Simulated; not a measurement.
# Where H_i (bond centre, by C) puts its levels in the gap of SiC (P6_3mc)

Wanted: the transition levels of a hydrogen interstitial in SiC (P6_3mc), from a cell of 108 host atoms with 1 H put in.

Calculated with an electronic-structure code; place-levels on r2SCAN runs: charge-transition levels and formation energies with image-charge correction and potential alignment at the atomic sites; PAW set soft_1.

Experimental background.

“Charge spill-out and work function of few-layer graphene on SiC(0001)” (2018, arxiv:1806.04908) quotes from earlier work for SiC, 6H (bulk crystal, literature): band gap (indirect gap, experimental literature value) 3.03 eV [Literature value cited in passing in the theory part; temperature and measurement method …].

### Step 1. Starting point

The cell holds 109 atoms: 54 Si, 54 C and 1 H. Its edges and angles: a = 9.236 Å, b = 9.236 Å, c = 15.108 Å, α = 90.0°, β = 90.0°, γ = 120.0°. It derives from SiC (space group P6_3mc). Nearest the centre at fractional (0.611, 0.389, 0.521): H109 at 0.00 Å, C59 at 0.94 Å, Si89 at 0.94 Å, Si53 at 2.37 Å, Si101 at 2.37 Å, C47 at 2.37 Å, C95 at 2.37 Å, Si51 at 2.38 Å.

Known beforehand: the electronic dielectric constant, (7.09, 7.09, 7.35), and the static one, (10.43, 10.43, 10.95), computed on the host (DFPT, PBEsol, on the r2SCAN cell), and a cell off the functional's own equilibrium shifts the ionic part.

The cell's shortest repeat is 9.2 Å.

### Step 2. The runs of each charge state

Levels follow from differences of total energies between charge states, each relaxed by itself.

Random displacements of about 0.05 Å break the site symmetry at the start, so that the relaxation can reach a distorted minimum if there is one. Forces are taken at one point at (¼, ¼, ¼). The cell holds 1 electron more than the neutral one, with a uniform background that keeps it neutral on the whole.

The sampling was tested on the host first: at the k-points planned (1x1x1 shifted 0.25 0.25 0.25) its energy lies -0.041 eV an atom from the dense-mesh value, a large miss, so this sampling is coarse for the host.

One state's input; the others differ in charge, spin, start and seed, and in occupations where the table says so.

The input, qm1.relax/input.yaml:

```yaml
crystal:
  lattice:
    - [9.23599493, 0.0, 0.0]
    - [-4.61799746, 7.99860624, 0.0]
    - [0.0, 0.0, 15.1078644]
  atoms:
    - { symbol: Si, position: [0.11111111, 0.22222222, 0.8329854] }
    - { symbol: Si, position: [0.22222222, 0.11111111, 0.3329854] }
[... 8 atom lines left out ...]
    - { symbol: C, position: [0.22222222, 0.11111111, 0.54152848] }
[... 17 atom lines left out ...]
    - { symbol: Si, position: [0.0, 0.66666667, 0.49972248] }
[... 9 atom lines left out ...]
    - { symbol: Si, position: [0.55555556, 0.11111111, 0.66650102] }
[... 1 atom line left out ...]
    - { symbol: Si, position: [0.33333333, 0.0, 0.49972248] }
[... 3 atom lines left out ...]
    - { symbol: C, position: [0.44444444, 0.22222222, 0.70799668] }
[... 1 atom line left out ...]
    - { symbol: C, position: [0.55555556, 0.11111111, 0.54152848] }
[... 2 atom lines left out ...]
    - { symbol: Si, position: [0.55555556, 0.44444444, 0.3329854] }
    - { symbol: Si, position: [0.55555556, 0.44444444, 0.66650102] }
[... 1 atom line left out ...]
    - { symbol: Si, position: [0.33333333, 0.33333333, 0.49972248] }
[... 2 atom lines left out ...]
    - { symbol: C, position: [0.33333333, 0.33333333, 0.37436694] }
[... 2 atom lines left out ...]
    - { symbol: C, position: [0.55555556, 0.44444444, 0.54152848] }
[... 27 atom lines left out ...]
    - { symbol: Si, position: [0.88888889, 0.44444444, 0.66650102] }
[... 1 atom line left out ...]
    - { symbol: Si, position: [0.66666667, 0.33333333, 0.49972248] }
[... 2 atom lines left out ...]
    - { symbol: C, position: [0.66666667, 0.33333333, 0.37436694] }
    - { symbol: C, position: [0.77777778, 0.55555556, 0.70799668] }
[... 1 atom line left out ...]
    - { symbol: C, position: [0.88888889, 0.44444444, 0.54152848] }
[... 5 atom lines left out ...]
    - { symbol: Si, position: [0.66666667, 0.66666667, 0.49972248] }
[... 2 atom lines left out ...]
    - { symbol: C, position: [0.66666667, 0.66666667, 0.37436694] }
[... 2 atom lines left out ...]
    - { symbol: C, position: [0.88888889, 0.77777778, 0.54152848] }
[... 1 atom line left out ...]
    - { symbol: H, position: [0.611111, 0.388889, 0.520626] }
  host:
    repeats: [3, 3, 1]
    atoms:
      - { symbol: Si, position: [0.33333333, 0.66666667, 0.8329854] }
      - { symbol: Si, position: [0.66666667, 0.33333333, 0.3329854] }
      # ... 10 more atoms of the perfect host
total_charge: -1
basis:
  ecutwfc: 500
  xc_grid: 2
hamiltonian:
  xc: r2scan
  pseudopotentials: { kind: paw, paw: { folder: soft_1 } }
kpoints:
  mp_grid: { grid: [1, 1, 1], shift: [0.25, 0.25, 0.25] }
scf:
  occupations: { method: fixed }
  max_iter: 80
output:
  forces: true
  charged_corrections:
    epsilon: [7.09, 7.09, 7.35]
    static_epsilon: [10.43, 10.43, 10.95]
    defect_position: [0.611111, 0.388889, 0.520626]
relax:
  f_tol: 0.02
  max_steps: 80
  random_displacement: { amplitude: 0.05, seed: 5577 }
checkpoint:
  write: "../qm1.relax.run"
  compress: false
  write_wavefunctions: true
  write_every: 100000
```

The run is started by

```
> dft run input.yaml --threads 8 --pin off --max-ram 15073MiB --backend cpu --events-out ev --progress --plain --runs-dir out
```

Defect states can disperse in a cell of this size, so the energy is taken again at a 2×2×2 shifted mesh, on the relaxed structure.

The run of this state that the levels use, under r2SCAN:

The input, qm1.point/input.yaml:

```yaml
crystal:
  checkpoint: "../qm1.relax.run"
  host: checkpoint
total_charge: -1
basis:
  ecutwfc: 500
  xc_grid: 2
hamiltonian:
  xc: r2scan
  pseudopotentials: { kind: paw, paw: { folder: soft_1 } }
kpoints:
  mp_grid: { grid: [2, 2, 2], shift: [0.5, 0.5, 0.5] }
scf:
  occupations: { method: fermi_dirac, width: 0.01 }
  max_iter: 80
output:
  forces: true
  eigenvalues: true
  charged_corrections:
    epsilon: [7.09, 7.09, 7.35]
    static_epsilon: [10.43, 10.43, 10.95]
    defect_position: [0.611111, 0.388889, 0.520626]
  eigenstates: { localisation: true }
  populations: true
  band_densities: [{ bands: [v1, v1] }, { bands: [c1, c1] }]
  write_density: true
  write_potential: true
  volumetric_format: npy
checkpoint:
  read: "../qm1.relax.run"
  write: "../qm1.point.run"
  compress: false
  write_wavefunctions: false
  write_every: 100000
```

Relaxations under r2SCAN at one point at (¼, ¼, ¼); times on 8 threads of Arm Neoverse V1, shared host:

```csv
charge,moment (μB),occupations,outcome,steps,largest displacement against the far atoms (Å),time
−1,0,fixed,converged,11,0.75,2.9 min
0,1,fixed,converged,10,0.65,6.1 min
+1,0,fixed,converged,25,1.45,5.4 min
−1,2,fixed,converged,11,0.65,6.7 min
```

Single points under r2SCAN at a 2×2×2 shifted mesh; times on 8 threads of Arm Neoverse V1, shared host:

```csv
charge,moment (μB),occupations,outcome,time
−1,0,fermi-dirac,converged,1.9 min
0,1,fermi-dirac,converged,4.6 min
+1,0,fermi-dirac,converged,1.9 min
−1,2,fermi-dirac,converged,4.9 min
```

Distances (Å) from H109 to the nearest atoms after relaxation with r2SCAN:

```csv
charge,moment (μB),1.,2.,3.,4.,5.,6.
−1,0,C 1.08,Si 1.81,Si 2.32,Si 2.38,Si 2.38,C 2.47
−1,2,C 1.08,Si 1.73,Si 2.28,Si 2.39,Si 2.41,C 2.45
0,1,C 1.08,Si 1.73,Si 2.28,Si 2.39,Si 2.40,C 2.46
+1,0,C 1.12,Si 1.79,Si 1.92,C 2.11,Si 2.22,C 2.22
```

### Step 3. place-levels, r2SCAN

A charged cell interacts with its images and the background, and its potential has another zero than the host's. place-levels removes the first by a point-charge model, screened by the static dielectric constant since the ions have relaxed around the charge, and the second by comparing potentials at atoms far from the defect.

The host is a run of the defect-free crystal in the same cutoffs, grids and k-points, so that basis and sampling errors cancel in part in the differences. The host is run in a cell of 12 atoms on a matching mesh. Its band edges are searched through the zone by a band path, so the gap is smaller than, or equal to, that on the mesh. Chemical potentials are energies per atom of H (H2 molecule), run with the same functional and cutoff.

The input, levels.point.yaml:

```yaml
host:
  run: host.point.run
states: [qm1.point.run, q0_M1.point.run, qp1.point.run, qm1_M2.point.run]
geometry_from:
  qm1.point.run: qm1.relax.run
  q0_M1.point.run: q0_M1.relax.run
  qp1.point.run: qp1.relax.run
  qm1_M2.point.run: qm1_M2.relax.run
  host.point.run: host.relax.run
chemical_potentials:
  H:
    energy: -15.945394
    dataset: "<sha256 of the dataset>"
epsilon: [7.09, 7.09, 7.35]
static_epsilon: [10.43, 10.43, 10.95]
vertical:
  - { from: qm1.point.run, to: qm1.point_neutral.run }
  - { from: qp1.point.run, to: qp1.point_neutral.run }
  - { from: qm1_M2.point.run, to: qm1_M2.point_neutral.run }
```

The run is started by

```
> dft place-levels levels.point.yaml -- --threads 8 --pin off --max-ram 15073MiB
```

Numbers of over 12 decimals in the logs are rounded to 6 here.

What it wrote:

```text
[... repeated set-up lines and file paths are left out, and long positions are rounded to six places ...]
(+1/0) 2.063 eV above the valence edge, 0.305 eV under the conduction edge
(0/-1) 2.469 eV above the valence edge, in the conduction band
formation energy of charge +1: +1.157 eV with the Fermi level at the valence edge
formation energy of charge 0: +3.220 eV with the Fermi level at the valence edge
formation energy of charge -1: +5.689 eV with the Fermi level at the valence edge
vertical -1 to 0: no energy, since no alignment is typed
  the change from vertical[0].from (qm1.point.run) to vertical[0].to (qm1.point_neutral.run): by its potential at epsilon [7.09, 7.09, 7.35] it stands at 0.744 0.256 0.521, with an rms radius of about 2.7 Å (1.6 1.6 1.4 Å across the planes of the cell's [...]
vertical +1 to 0: no energy, since no alignment is typed
  the change from vertical[1].from (qp1.point.run) to vertical[1].to (qp1.point_neutral.run): by its potential at epsilon [7.09, 7.09, 7.35] it stands at 0.594 0.430 0.591, with an rms radius of about 6.1 Å (3.3 3.6 3.7 Å across the planes of the cell's [...]
vertical -1 to 0: no energy, since no alignment is typed
  the change from vertical[2].from (qm1_M2.point.run) to vertical[2].to (qm1_M2.point_neutral.run): by its potential at epsilon [7.09, 7.09, 7.35] it is spread over the cell along a vector, with an rms radius of about 6.4 Å (3.9 3.9 3.3 Å across the planes of [...]
  edges by r2scan, gap 2.368 eV; the host is sampled to repeats of 18.47 Å
  the defect's cells are sampled to repeats of 18.47 Å, like sampling
  charge +1: -48156.1556 eV with its correction of +0.200 eV, at epsilon [10.43, 10.43, 10.95], aligned at sites: +0.0178 eV, mean over 69 atomic sites at or beyond 4.62 Å from the defect at [0.6111, 0.3889, 0.5206], with -0.000048 for the charge's moments [...]
  charge 0: +0.000 eV for its dipole among its images, +0.001 omitted
  charge -1: -48132.7549 eV with its correction of +0.106 eV, at epsilon [10.43, 10.43, 10.95], aligned at sites: +0.0604 eV, mean over 69 atomic sites at or beyond 4.62 Å from the defect at [0.6111, 0.3889, 0.5206], with +0.035516 for the charge's moments [...]
  charge -1: states[3] (qm1_M2.point.run) stands 0.313 eV higher, with a moment of 2.00 μB against 0.00
  states[3] (qm1_M2.point.run): levels filled in part (TS 0.003 eV): its energy is of no whole electron's
  of states[2] (qp1.point.run): it parts from the run at its places by a charge that spreads by about 3.6 Å along one vector (1.4 Å or more is wide), by its potential at epsilon [7.09, 7.09, 7.35], taken for that of held ions (one typed too small widens it), [...]
  of states[1] (q0_M1.point.run): stability_check_not_made
  of states[0] (qm1.point.run): it parts from the run at its places by a charge that spreads by about 1.6 Å along one vector (1.4 Å or more is wide), by its potential at epsilon [7.09, 7.09, 7.35], taken for that of held ions (one typed too small widens it), [...]
  of states[3] (qm1_M2.point.run): it parts from the run at its places by a charge that spreads by about 3.9 Å along one vector (1.4 Å or more is wide), by its potential at epsilon [7.09, 7.09, 7.35], taken for that of held ions (one typed too small widens [...]
  of vertical[0].from (qm1.point.run): it parts from the run at its places by a charge that spreads by about 1.6 Å along one vector (1.4 Å or more is wide), by its potential at epsilon [7.09, 7.09, 7.35], taken for that of held ions (one typed too small [...]
  of vertical[0].to (qm1.point_neutral.run): stability_check_not_made
  of vertical[1].from (qp1.point.run): it parts from the run at its places by a charge that spreads by about 3.6 Å along one vector (1.4 Å or more is wide), by its potential at epsilon [7.09, 7.09, 7.35], taken for that of held ions (one typed too small [...]
  vertical[1].to (qp1.point_neutral.run): levels filled in part (TS 0.004 eV): its energy is of no whole electron's
  of vertical[1].to (qp1.point_neutral.run): its moments are held at its close (magnetization.spin_locking), by a field of 0.062 eV a Bohr magneton, and its energy and levels are of the state that this holds: a run that lets them go can end lower; [...]
  vertical[2].from (qm1_M2.point.run): levels filled in part (TS 0.003 eV): its energy is of no whole electron's
  of vertical[2].from (qm1_M2.point.run): its moments are held at its close (magnetization.spin_locking), by a field of 0.150 eV a Bohr magneton, and its energy and levels are of the state that this holds: a run that lets them go can end lower; [...]
  of vertical[2].to (qm1_M2.point_neutral.run): stability_check_not_made
```

Elapsed: 0.66 s, on 8 threads of Arm Neoverse V1, shared host.

Levels between the charges placed, in eV above the valence top:

```csv
,gap (eV),(+1/0),(0/−1)
r2SCAN,2.37,2.06,2.47
```

Corrections by state:

```csv
charge,moment (μB),image terms and alignment (eV),band filling (eV),ε used,"over the lowest of its charge, as the program ranks them, band filling apart (eV)"
+1,0.0,0.200,-,"principal values (10.43, 10.43, 10.95)",0.000
0,1.0,0.000,-,-,0.000
−1,0.0,0.106,-,"principal values (10.43, 10.43, 10.95)",0.000
−1,2.0,0.054,-,"principal values (10.43, 10.43, 10.95)",0.313
```

The charged structures listed were also run neutral, and place-levels reads from each pair, by the potential or the spins, how wide the charge is by which they differ; that can be the carrier of either run.

```csv
charge,rms radius (Å),spread where it is widest against the cell (Å),wide from (Å),reading
+1,6.1,3.56,1.39,wide
−1,2.7,1.64,1.39,wide
```

The neutral runs of these pairs need not share the spin of the lowest neutral state, and very wide values only mean spread over the cell.

From the program's caveats on the states, each cut to its opening words:

- charge +1: it parts from the run at its places by a charge that spreads by about 3.6 Å along one vector (1.4 Å or more is wide), by its potential at epsilon [7.09, 7.09, [...]
- charge 0 (1 μB), −1 (2 μB): flagged: stability check not made
- charge −1: it parts from the run at its places by a charge that spreads by about 1.6 Å along one vector (1.4 Å or more is wide), by its potential at epsilon [7.09, 7.09, [...]
- charge −1 (2 μB): it parts from the run at its places by a charge that spreads by about 3.9 Å along one vector (1.4 Å or more is wide), by its potential at epsilon [7.09, 7.09, [...]
- charge −1 (2 μB): its alignment with the host at atomic sites is doubtful: the mean over the far sites moves by -0.1033 eV from their farther parts to their nearer, more than [...]
- charge −1 (2 μB): its moments are held at its close (magnetization.spin_locking), by a field of 0.150 eV a Bohr magneton, and its energy and levels are of the state that this [...]

The host's formation energy from the elements is -0.356 eV per atom; it sets how far the chemical potentials can move.

Limit set by the element alone; other compounds of these elements are not counted. Chemical potentials from the elements' reference states: C 0.00 eV, Si -0.71 eV, H 0.00 eV. Formation energy by charge state (C-rich; gap 2.37 eV):

```csv
charge,at valence top (eV),at conduction bottom (eV),correction included (eV)
+1,1.16,3.53,0.20
0,3.22,3.22,0.00
−1,5.69,3.32,0.11
```

(Fermi level (eV), lowest formation energy (eV)): (0.00, 1.16), (0.22, 1.37), (0.43, 1.59), (0.65, 1.80), (0.86, 2.02), (1.08, 2.23), (1.29, 2.45), (1.51, 2.66), (1.72, 2.88), (1.94, 3.09), (2.15, 3.22), (2.37, 3.22)

Limit set by the element alone; other compounds of these elements are not counted. Chemical potentials from the elements' reference states: Si 0.00 eV, C -0.71 eV, H 0.00 eV. Formation energies (Si-rich), with the Fermi level at the valence top and at the conduction bottom (gap 2.37 eV):

```csv
charge,at valence top (eV),at conduction bottom (eV),correction included (eV)
+1,1.16,3.53,0.20
0,3.22,3.22,0.00
−1,5.69,3.32,0.11
```

```
Fermi level (eV)  lowest formation energy (eV)
            0.00                          1.16
            0.22                          1.37
            0.43                          1.59
            0.65                          1.80
            0.86                          2.02
            1.08                          2.23
            1.29                          2.45
            1.51                          2.66
            1.72                          2.88
            1.94                          3.09
            2.15                          3.22
            2.37                          3.22
```

### Step 4. The same at the relaxations' own k-points

The relaxations' own energies give the levels at their sampling, for comparison.

The input, levels.relax_mesh.yaml:

```yaml
host:
  run: host.relax.run
states: [qm1.relax.run, q0_M1.relax.run, qp1.relax.run, qm1_M2.relax.run]
chemical_potentials:
  H:
    energy: -15.945394
    dataset: "<sha256 of the dataset>"
```

The run is started by

```
> dft place-levels levels.relax_mesh.yaml -- --threads 8 --pin off --max-ram 15073MiB
```

What it wrote:

```text
(+1/0) 2.155 eV above the valence edge, 0.223 eV under the conduction edge
(0/-1) 2.518 eV above the valence edge, in the conduction band
formation energy of charge +1: +1.147 eV with the Fermi level at the valence edge
formation energy of charge 0: +3.302 eV with the Fermi level at the valence edge
formation energy of charge -1: +5.820 eV with the Fermi level at the valence edge
  edges by r2scan, gap 2.378 eV; the host is sampled to repeats of 16.00 Å
[... the lines on each state left out ...]
```

Elapsed: 0.2 s, on 8 threads.

Levels between neighbouring charges, in eV above the valence top:

```csv
,gap (eV),(+1/0),(0/−1)
"one point at (¼, ¼, ¼)",2.38,2.15,2.52
a 2×2×2 shifted mesh,2.37,2.06,2.47
```

Going from one point at (¼, ¼, ¼) to a 2×2×2 shifted mesh moves the levels that carry no band-filling term by up to 0.09 eV and formation energies against the elements by up to 0.13 eV.

### Step 5. What came out

```json
{
  "gap of the host": "2.37 eV (r2SCAN)",
  "level (plus 1/0)": "2.06 eV above the valence top",
  "level (0/minus 1)": "2.47 eV above the valence top, past the conduction bottom",
  "lowest of the charges placed, just above the valence top (0.02 eV)": "+1",
  "lowest of the charges placed, just below the conduction bottom (0.02 eV)": "0",
  "lowest formation energy at mid-gap of the charges run, C-rich": "2.34 eV",
  "lowest formation energy at mid-gap of the charges run, Si-rich": "2.34 eV"
}
```

**Reading.** Of the charges placed (−1, 0 and +1), the lowest changes at 2.06 eV (+1/0) above the valence top, in a gap of 2.37 eV. (0/−1) lies 0.10 eV from a band edge, less than the doubt on such levels. Charges above +1 were not placed, so these runs say nothing of levels that involve them. States placed: +1 at 0 μB; 0 at 1 μB; −1 at 0 μB and 2 μB. Other spin states or structures, where not listed, weren't placed. At charge +1 the atom put in ends up to 1.4 Å from its starting place, so the name tells the start alone and the levels can join different sites. H is taken at its element; compounds, which aren't counted here, bound the chemical potentials and would shift these formation energies. Going from one point at (¼, ¼, ¼) to a 2×2×2 shifted mesh moves the levels that carry no band-filling term by up to 0.09 eV and formation energies against the elements by up to 0.13 eV. The program doubts the alignment of potentials for at least one state, a sign that the cell is small. What this leaves open: r2SCAN makes the gap too small and tends to spread out bound carriers; force components of up to 0.26 eV/Å remain in a run at the final settings.

Calculation against experiment:

| quantity | measured | r2SCAN |
| --- | --- | --- |
| band gap (least gap of the host) (eV) | 3.03 | 2.37 (-0.66 eV) |

Measured values from arxiv:1806.04908 (2018).

Verdict: The band gap is off by -0.66 eV: a clear miss. Local and semilocal functionals usually give gaps below the measured ones. Zero-point and thermal motion shift the measured gap.

[Logs are printed without paths, hosts, clocks, repeated set-up lines and the standing remarks that a program may print on its own settings, such as how far it seeks lower states.]

[Hosts, paths, dates, database ids (printed as entryN), source tags and the programs' standing remarks are cut or masked in the printed files.]

[Where a table of states has a column of steps, it counts the stored structures, which are thinned; the runs took as many ionic steps or more.]

[A defect's name tells the site on which it was built; relaxed atoms can leave that site.]

[For some hosts the program warned that the k-mesh of the response run may be too coarse for force constants and the static dielectric constant; such warnings are not shown here.]
